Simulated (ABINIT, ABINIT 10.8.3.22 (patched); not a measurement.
**A GW run on MgO (Fm-3m) in ABINIT, with inputs changed**

What do changed inputs do to GW on MgO (Fm-3m)?

Method: PBEsol and many-body steps on it, plane waves, in ABINIT 10.8.3.22 (patched build).

**1. Starting point**

It takes space group Fm-3m (No. 225, cubic). The conventional cell has a = 4.194 Å, b = 4.194 Å, c = 4.194 Å, α = 90.00°, β = 90.00°, γ = 90.00°. Mg has 6 O at 2.10 Å nearest. Nearest to O lie 6 Mg at 2.10 Å. Farther neighbours and most contacts between anions are not listed.

As a file:

```cif
data_structure
_symmetry_space_group_name_H-M 'P 1'
_symmetry_Int_Tables_number 1
_cell_length_a 2.9656
_cell_length_b 2.9656
_cell_length_c 2.9656
_cell_angle_alpha 60.000
_cell_angle_beta 60.000
_cell_angle_gamma 60.000
_cell_volume 18.44
loop_
_atom_site_label
_atom_site_type_symbol
_atom_site_fract_x
_atom_site_fract_y
_atom_site_fract_z
_atom_site_occupancy
Mg1 Mg 0.00000 0.00000 0.00000 1
O2 O 0.50000 0.50000 0.50000 1
```

The cell and positions are those that the Materials Project relaxed with its own functionals (PBE, PBE+U or r2SCAN), kept fixed.

**2. Screening, 4×4×4 mesh, 19 bands, screening to 108.8 eV**

This step: ABINIT 10.8.3.22 (patched build); RPA screening on PBEsol, plane waves, norm-conserving pseudopotentials.

The RPA dielectric matrix is built and inverted for each q.

run.abi

```
acell 3*1.0 Angstrom
rprim 
  -0.000000000000 2.097001392700 2.097001392700
  2.097001392700 -0.000000000000 2.097001392700
  2.097001392700 2.097001392700 -0.000000000000
ntypat 2
znucl 12 8
natom 2
typat 1 2
xred 
  0.000000000000 0.000000000000 0.000000000000
  0.500000000000 0.500000000000 0.500000000000
pp_dirpath "pseudos"
pseudos "Mg.upf, O.upf"
ecut 38
ngkpt 4 4 4
nshiftk 1
shiftk 0 0 0
kptopt 1
chksymbreak 0
istwfk *1
occopt 1
irdwfk 1
optdriver 3
nband 19
ecuteps 4
inclvkb 2
awtr 1
symchi 1
indata_prefix "in"
outdata_prefix "out"
tmpdata_prefix "tmp"
```

Run with:

```bash
abinit run.abi > log
```

Log:

```text
.Version 10.8.3.22 of ABINIT. v10.8.2 released Aug 2026.

 Symmetries : space group Fm -3 m (#225); Bravais cF (face-center cubic)
[... echo of the input left out ...]
== DATASET  1 ==================================================================
-   mpi_nproc: 1, omp_nthreads: -1 (-1 if OMP is not activated)

--- !DatasetInfo
iteration_state: {dtset: 1, }
dimensions: {natom: 2, nkpt: 8, mband: 19, nsppol: 1, nspinor: 1, nspden: 1, mpw: 1411, }
cutoff_energies: {ecut:  38.0, pawecutdg:  -1.0, }
electrons: {nelect:   1.60000000E+01, charge:   0.00000000E+00, occopt:   1.00000000E+00, tsmear:   1.00000000E-02, }

 SCREENING: Calculation of the susceptibility and dielectric matrices

 Based on a program developped by R.W. Godby, V. Olevano, G. Onida, and L. Reining.
 Incorporated in ABINIT by V. Olevano, G.-M. Rignanese, and M. Torrent.
.Using double precision arithmetic ; gwpc =  8

[... cell and pseudopotentials left out ...]
--------------------------------------------------------------------------------

 ==== K-mesh for the wavefunctions ====
 Number of points in the irreducible wedge :     8
[... list of points left out ...]
 Together with 48 symmetry operations and time-reversal symmetry
 yields    64 points in the full Brillouin Zone.

 ==== Q-mesh for the screening function ====
 Number of points in the irreducible wedge :     8
[... list of points left out ...]
 Together with 48 symmetry operations and time-reversal symmetry
 yields    64 points in the full Brillouin Zone.

 setmesh: FFT mesh size selected  =    24x   24x   24
          total number of points  =        13824

 vcoul_init : cutoff-mode = AUXILIARY_FUNCTION
 q-points for optical limit:   1
     1)      0.000010    0.000020    0.000030

- screening: taking advantage of time-reversal symmetry
- Maximum band index for partially occupied states nbvw = 8
- Remaining bands to be divided among processors   nbcw = 11
- Number of bands treated by each node ~11

 Number of electrons calculated from density =   16.0000; Expected =   16.0000
 average of density, n =  0.128557
 r_s =    1.2291
 omega_plasma =   34.5863 [eV]

 calculating chi0 at frequencies [eV] :
  1    0.000000E+00    0.000000E+00
  2    0.000000E+00    3.458631E+01

--------------------------------------------------------------------------------
  q-point number  1        q = ( 0.000000, 0.000000, 0.000000) [r.l.u.]
--------------------------------------------------------------------------------
[... chi0 elements left out ...]
 For q-point:  0.000010 0.000020 0.000030
  dielectric constant =   3.2372
  dielectric constant without local fields =   3.4266

  Average fulfillment of the sum rule on Im[epsilon] for q-point    1 :     16.28  [%]
[... wings left out ...]
  q-point number  2        q = ( 0.250000, 0.000000, 0.000000) [r.l.u.]
--------------------------------------------------------------------------------
[... chi0 elements left out ...]
  Average fulfillment of the sum rule on Im[epsilon] for q-point    2 :     37.11  [%]

 [... 6 further q-points ...]
```

It took 4.5 s on 1 MPI rank of Arm Neoverse V1, shared host; peak memory 0.1 GiB.

This step gave:

```yaml
eps_infinity_with_local_fields_on_this_mesh_along_the_program_s_q_direction: 3.237
the_same_without_local_fields: 3.427
plasma_frequency: 34.59 eV
plane_waves_in_the_screening_matrix: 59
```

Local fields lower ε∞ by 6 %. On a Γ-centred mesh this coarse the value itself is usually too large, while a short band sum pulls it down.

**3. Base**

The self-energy is evaluated for the states that the input lists, and the levels follow from it, in one-shot runs by the linearised quasiparticle equation.

This step: G0W0 on PBEsol, plane waves, norm-conserving pseudopotentials.

Changes to run.abi since step 2:

```diff
@@ -23,8 +23,15 @@
 irdwfk 1
-optdriver 3
+optdriver 4
 nband 19
+gwcalctyp 0
+ecutsigx 38
+symsigma 1
+nkptgw 1
+kptgw 
+  0.0000000000 0.0000000000 0.0000000000
+bdgw 
+  6 12
 ecuteps 4
-inclvkb 2
-awtr 1
-symchi 1
+irdscr 1
+ppmodel 1
 indata_prefix "in"
```

Run with:

```bash
abinit run.abi > log
```

Log:

```text
.Version 10.8.3.22 of ABINIT. v10.8.2 released Aug 2026.

 Symmetries : space group Fm -3 m (#225); Bravais cF (face-center cubic)
[... echo of the input left out ...]
== DATASET  1 ==================================================================
-   mpi_nproc: 1, omp_nthreads: -1 (-1 if OMP is not activated)

--- !DatasetInfo
iteration_state: {dtset: 1, }
dimensions: {natom: 2, nkpt: 8, mband: 19, nsppol: 1, nspinor: 1, nspden: 1, mpw: 1411, }
cutoff_energies: {ecut:  38.0, pawecutdg:  -1.0, }
electrons: {nelect:   1.60000000E+01, charge:   0.00000000E+00, occopt:   1.00000000E+00, tsmear:   1.00000000E-02, }

 SIGMA: Calculation of the GW corrections

 Based on a program developped by R.W. Godby, V. Olevano, G. Onida, and L. Reining.
 Incorporated in ABINIT by V. Olevano, G.-M. Rignanese, and M. Torrent.
.Using double precision arithmetic ; gwpc =  8

[... cell and pseudopotentials left out ...]
--------------------------------------------------------------------------------

 ==== K-mesh for the wavefunctions ====
 Number of points in the irreducible wedge :     8
[... list of points left out ...]
 Together with 48 symmetry operations and time-reversal symmetry
 yields    64 points in the full Brillouin Zone.

 ==== Q-mesh for screening function ====
 Number of points in the irreducible wedge :     8
[... list of points left out ...]
 Together with 48 symmetry operations and time-reversal symmetry
 yields    64 points in the full Brillouin Zone.

 vcoul_init : cutoff-mode = AUXILIARY_FUNCTION
 q-points for optical limit:   1
     1)      0.000010    0.000020    0.000030
 setmesh: FFT mesh size selected  =    32x   32x   32
          total number of points  =        32768

 Number of electrons calculated from density =   16.0000; Expected =   16.0000
 average of density, n =  0.128557
 r_s =    1.2291
 omega_plasma =   34.5863 [eV]

 === KS Band Gaps ===
  >>>> For spin  1
   Minimum direct gap =   4.7906 [eV], located at k-point      :   0.0000  0.0000  0.0000
   Fundamental gap    =   4.7906 [eV], Top of valence bands at :   0.0000  0.0000  0.0000
                                       Bottom of conduction at :   0.0000  0.0000  0.0000
 SIGMA fundamental parameters:
 PLASMON POLE MODEL  1
 number of plane-waves for SigmaX                 1411
 number of plane-waves for SigmaC and W             59
 number of plane-waves for wavefunctions          1411
 number of bands                                    19
 number of independent spin polarizations            1
 number of spinorial components                      1
 number of k-points in IBZ                           8
 number of q-points in IBZ                           8
 number of symmetry operations                      48
 number of k-points in BZ                           64
 number of q-points in BZ                           64
 number of frequencies for dSigma/dE                 9
 frequency step for dSigma/dE [eV]                0.25
 number of omega for Sigma on real axis              0
 max omega for Sigma on real axis  [eV]           0.00
 zcut for avoiding poles [eV]                     0.10

 EPSILON^-1 parameters (SCR file):
 dimension of the eps^-1 matrix on file             59
 dimension of the eps^-1 matrix used                59
 number of plane-waves for wavefunctions          1411
 number of bands                                    19
 number of q-points in IBZ                           8
 number of frequencies                               2
 number of real frequencies                          1
 number of imag frequencies                          1

 matrix elements of self-energy operator (all in [eV])

 Perturbative Calculation

--- !SelfEnergy_ee
iteration_state: {dtset: 1, }
kpoint     : [   0.000,    0.000,    0.000, ]
spin       : 1
KS_gap     :    4.791
QP_gap     :    7.207
Delta_QP_KS:    2.417
data: !SigmaeeData |
     Band     E0 <VxcDFT>   SigX SigC(E0)      Z dSigC/dE  Sig(E)    E-E0       E
        6   4.726 -19.932 -25.529   4.670   0.807  -0.239 -20.681  -0.749   3.977
        7   4.726 -19.932 -25.529   4.670   0.807  -0.239 -20.681  -0.749   3.977
        8   4.726 -19.932 -25.529   4.670   0.807  -0.239 -20.681  -0.749   3.977
        9   9.517 -13.775  -8.863  -2.960   0.854  -0.170 -12.107   1.667  11.184
       10  20.587  -9.931  -3.721  -3.615   0.866  -0.155  -7.684   2.247  22.834
       11  20.587  -9.931  -3.721  -3.615   0.866  -0.155  -7.684   2.247  22.834
       12  20.587  -9.931  -3.721  -3.615   0.866  -0.155  -7.684   2.247  22.834

== END DATASET(S) ==============================================================
================================================================================

 -outvars: echo values of variables after computation  --------
           etotal      0.0000000000E+00
            nband          19
             nkpt           8
          spgroup         225
 [... the other variables as echoed above ...]

 Calculation completed.
```

The job ended after 2.1 s (1 MPI rank; peak memory 0.11 GiB).

Numbers from this step:

* G0W0 gap on the points computed: 7.207 eV
* starting gap on the mesh: 4.791 eV
* k of the valence top: 0, 0, 0
* k of the conduction bottom: 0, 0, 0
* Z at the valence top: 0.807
* Z at the conduction bottom: 0.854
* least direct G0W0 gap on the computed points: 7.207 eV

The gap on the mesh goes from 4.79 eV to 7.21 eV, a correction of +2.42 eV.

**4. Scissors in G**

Changes to run.abi since step 3:

```diff
@@ -36,2 +36,3 @@
 ppmodel 1
+mbpt_sciss 1.0 eV
 indata_prefix "in"
```

Run with:

```bash
abinit run.abi > log
```

Log:

```text
.Version 10.8.3.22 of ABINIT. v10.8.2 released Aug 2026.

 Symmetries : space group Fm -3 m (#225); Bravais cF (face-center cubic)
[... echo of the input left out ...]
== DATASET  1 ==================================================================
-   mpi_nproc: 1, omp_nthreads: -1 (-1 if OMP is not activated)

--- !DatasetInfo
iteration_state: {dtset: 1, }
dimensions: {natom: 2, nkpt: 8, mband: 19, nsppol: 1, nspinor: 1, nspden: 1, mpw: 1411, }
cutoff_energies: {ecut:  38.0, pawecutdg:  -1.0, }
electrons: {nelect:   1.60000000E+01, charge:   0.00000000E+00, occopt:   1.00000000E+00, tsmear:   1.00000000E-02, }

 SIGMA: Calculation of the GW corrections

 Based on a program developped by R.W. Godby, V. Olevano, G. Onida, and L. Reining.
 Incorporated in ABINIT by V. Olevano, G.-M. Rignanese, and M. Torrent.
.Using double precision arithmetic ; gwpc =  8

[... cell and pseudopotentials left out ...]
--------------------------------------------------------------------------------

 ==== K-mesh for the wavefunctions ====
 Number of points in the irreducible wedge :     8
[... list of points left out ...]
 Together with 48 symmetry operations and time-reversal symmetry
 yields    64 points in the full Brillouin Zone.

 ==== Q-mesh for screening function ====
 Number of points in the irreducible wedge :     8
[... list of points left out ...]
 Together with 48 symmetry operations and time-reversal symmetry
 yields    64 points in the full Brillouin Zone.

 vcoul_init : cutoff-mode = AUXILIARY_FUNCTION
 q-points for optical limit:   1
     1)      0.000010    0.000020    0.000030
 setmesh: FFT mesh size selected  =    32x   32x   32
          total number of points  =        32768

 Number of electrons calculated from density =   16.0000; Expected =   16.0000
[...]
number of frequencies for dSigma/dE                 9
 frequency step for dSigma/dE [eV]                0.25
 number of omega for Sigma on real axis              0
 max omega for Sigma on real axis  [eV]           0.00
 zcut for avoiding poles [eV]                     0.10
 scissor energy [eV]                              1.00

 EPSILON^-1 parameters (SCR file):
 dimension of the eps^-1 matrix on file             59
 dimension of the eps^-1 matrix used                59
 number of plane-waves for wavefunctions          1411
 number of bands                                    19
 number of q-points in IBZ                           8
 number of frequencies                               2
 number of real frequencies                          1
 number of imag frequencies                          1

 matrix elements of self-energy operator (all in [eV])

 Perturbative Calculation

--- !SelfEnergy_ee
iteration_state: {dtset: 1, }
kpoint     : [   0.000,    0.000,    0.000, ]
spin       : 1
KS_gap     :    4.791
QP_gap     :    7.308
Delta_QP_KS:    2.518
data: !SigmaeeData |
     Band     E0 <VxcDFT>   SigX SigC(E0)      Z dSigC/dE  Sig(E)    E-E0       E
        6   4.726 -19.932 -25.529   4.697   0.808  -0.237 -20.659  -0.728   3.998
        7   4.726 -19.932 -25.529   4.697   0.808  -0.237 -20.659  -0.728   3.998
        8   4.726 -19.932 -25.529   4.697   0.808  -0.237 -20.659  -0.728   3.998
        9   9.517 -13.775  -8.863  -2.989   0.855  -0.169 -11.985   1.790  11.306
       10  20.587  -9.931  -3.721  -3.621   0.866  -0.155  -7.555   2.376  22.963
       11  20.587  -9.931  -3.721  -3.621   0.866  -0.155  -7.555   2.376  22.963
       12  20.587  -9.931  -3.721  -3.621   0.866  -0.155  -7.555   2.376  22.963

== END DATASET(S) ==============================================================
================================================================================

 -outvars: echo values of variables after computation  --------
           etotal      0.0000000000E+00
            nband          19
             nkpt           8
          spgroup         225
 [... the other variables as echoed above ...]

 Calculation completed.
```

Wall time 2.2 s (1 MPI rank); peak memory 0.11 GiB.

Numbers from this step:

| Property | Result |
| --- | --- |
| G0W0 gap on the points computed | 7.308 eV |
| starting gap on the mesh | 4.791 eV |
| k of the valence top | 0, 0, 0 |
| k of the conduction bottom | 0, 0, 0 |
| Z at the valence top | 0.808 |
| Z at the conduction bottom | 0.855 |
| least direct G0W0 gap on the computed points | 7.308 eV |

**5. Exchange cutoff**

Changes to run.abi since step 4:

```diff
@@ -26,3 +26,3 @@
 gwcalctyp 0
-ecutsigx 38
+ecutsigx 11.4
 symsigma 1
@@ -36,3 +36,2 @@
 ppmodel 1
-mbpt_sciss 1.0 eV
 indata_prefix "in"
```

Run with:

```bash
abinit run.abi > log
```

Log:

```text
.Version 10.8.3.22 of ABINIT. v10.8.2 released Aug 2026.

 Symmetries : space group Fm -3 m (#225); Bravais cF (face-center cubic)
[... echo of the input left out ...]
== DATASET  1 ==================================================================
-   mpi_nproc: 1, omp_nthreads: -1 (-1 if OMP is not activated)

--- !DatasetInfo
iteration_state: {dtset: 1, }
dimensions: {natom: 2, nkpt: 8, mband: 19, nsppol: 1, nspinor: 1, nspden: 1, mpw: 1411, }
cutoff_energies: {ecut:  38.0, pawecutdg:  -1.0, }
electrons: {nelect:   1.60000000E+01, charge:   0.00000000E+00, occopt:   1.00000000E+00, tsmear:   1.00000000E-02, }

 SIGMA: Calculation of the GW corrections

 Based on a program developped by R.W. Godby, V. Olevano, G. Onida, and L. Reining.
 Incorporated in ABINIT by V. Olevano, G.-M. Rignanese, and M. Torrent.
.Using double precision arithmetic ; gwpc =  8

[... cell and pseudopotentials left out ...]
--------------------------------------------------------------------------------

 ==== K-mesh for the wavefunctions ====
 Number of points in the irreducible wedge :     8
[... list of points left out ...]
 Together with 48 symmetry operations and time-reversal symmetry
 yields    64 points in the full Brillouin Zone.

 ==== Q-mesh for screening function ====
 Number of points in the irreducible wedge :     8
[... list of points left out ...]
 Together with 48 symmetry operations and time-reversal symmetry
 yields    64 points in the full Brillouin Zone.

 vcoul_init : cutoff-mode = AUXILIARY_FUNCTION
 q-points for optical limit:   1
     1)      0.000010    0.000020    0.000030
 setmesh: FFT mesh size selected  =    24x   24x   24
          total number of points  =        13824

 Number of electrons calculated from density =   16.0000; Expected =   16.0000
[...]
number of q-points in BZ                           64
 number of frequencies for dSigma/dE                 9
 frequency step for dSigma/dE [eV]                0.25
 number of omega for Sigma on real axis              0
 max omega for Sigma on real axis  [eV]           0.00
 zcut for avoiding poles [eV]                     0.10

 EPSILON^-1 parameters (SCR file):
 dimension of the eps^-1 matrix on file             59
 dimension of the eps^-1 matrix used                59
 number of plane-waves for wavefunctions          1411
 number of bands                                    19
 number of q-points in IBZ                           8
 number of frequencies                               2
 number of real frequencies                          1
 number of imag frequencies                          1

 matrix elements of self-energy operator (all in [eV])

 Perturbative Calculation

--- !SelfEnergy_ee
iteration_state: {dtset: 1, }
kpoint     : [   0.000,    0.000,    0.000, ]
spin       : 1
KS_gap     :    4.791
QP_gap     :    7.140
Delta_QP_KS:    2.350
data: !SigmaeeData |
     Band     E0 <VxcDFT>   SigX SigC(E0)      Z dSigC/dE  Sig(E)    E-E0       E
        6   4.726 -19.932 -25.216   4.670   0.807  -0.239 -20.428  -0.496   4.229
        7   4.726 -19.932 -25.216   4.670   0.807  -0.239 -20.428  -0.497   4.229
        8   4.726 -19.932 -25.216   4.670   0.807  -0.239 -20.428  -0.496   4.229
        9   9.517 -13.775  -8.646  -2.960   0.854  -0.170 -11.922   1.853  11.370
       10  20.587  -9.931  -3.704  -3.615   0.866  -0.155  -7.669   2.262  22.849
       11  20.587  -9.931  -3.704  -3.615   0.866  -0.155  -7.669   2.262  22.849
       12  20.587  -9.931  -3.704  -3.615   0.866  -0.155  -7.669   2.262  22.849

== END DATASET(S) ==============================================================
================================================================================

 -outvars: echo values of variables after computation  --------
           etotal      0.0000000000E+00
            nband          19
             nkpt           8
          spgroup         225
 [... the other variables as echoed above ...]

 Calculation completed.
```

The job ended after 2 s (1 MPI rank; peak memory 0.1 GiB).

This step gave:

```
G0W0 gap on the points computed              : 7.141 eV
starting gap on the mesh                     : 4.791 eV
k of the valence top                         : 0, 0, 0
k of the conduction bottom                   : 0, 0, 0
Z at the valence top                         : 0.807
Z at the conduction bottom                   : 0.854
least direct G0W0 gap on the computed points : 7.141 eV
```

(Part 1 of 2 ends here.)

[Paths, hosts, dates, memory and timing lines, banners, echoed tables and standing remarks are left out of the program output.]

[Logs are printed without paths, hosts, clocks, repeated set-up lines and the standing remarks that a program may print on its own settings, such as how far it seeks lower states.]

[Runs of the session that timed out or met a known fault of the program may be left out.]

[Hosts, paths, dates, database ids (printed as entryN), source tags and the programs' standing remarks are cut or masked in the printed files.]

[G0W0 gaps are taken among the corrected bands and points alone; a level outside them can change the order at an edge.]

[Where the unnamed code stands beside ABINIT at settings called matched, ABINIT's density can come from a denser mesh and the files from another edition; pairs whose starting gaps differed by over 0.03 eV were left out, so agreement reads better than it is.]
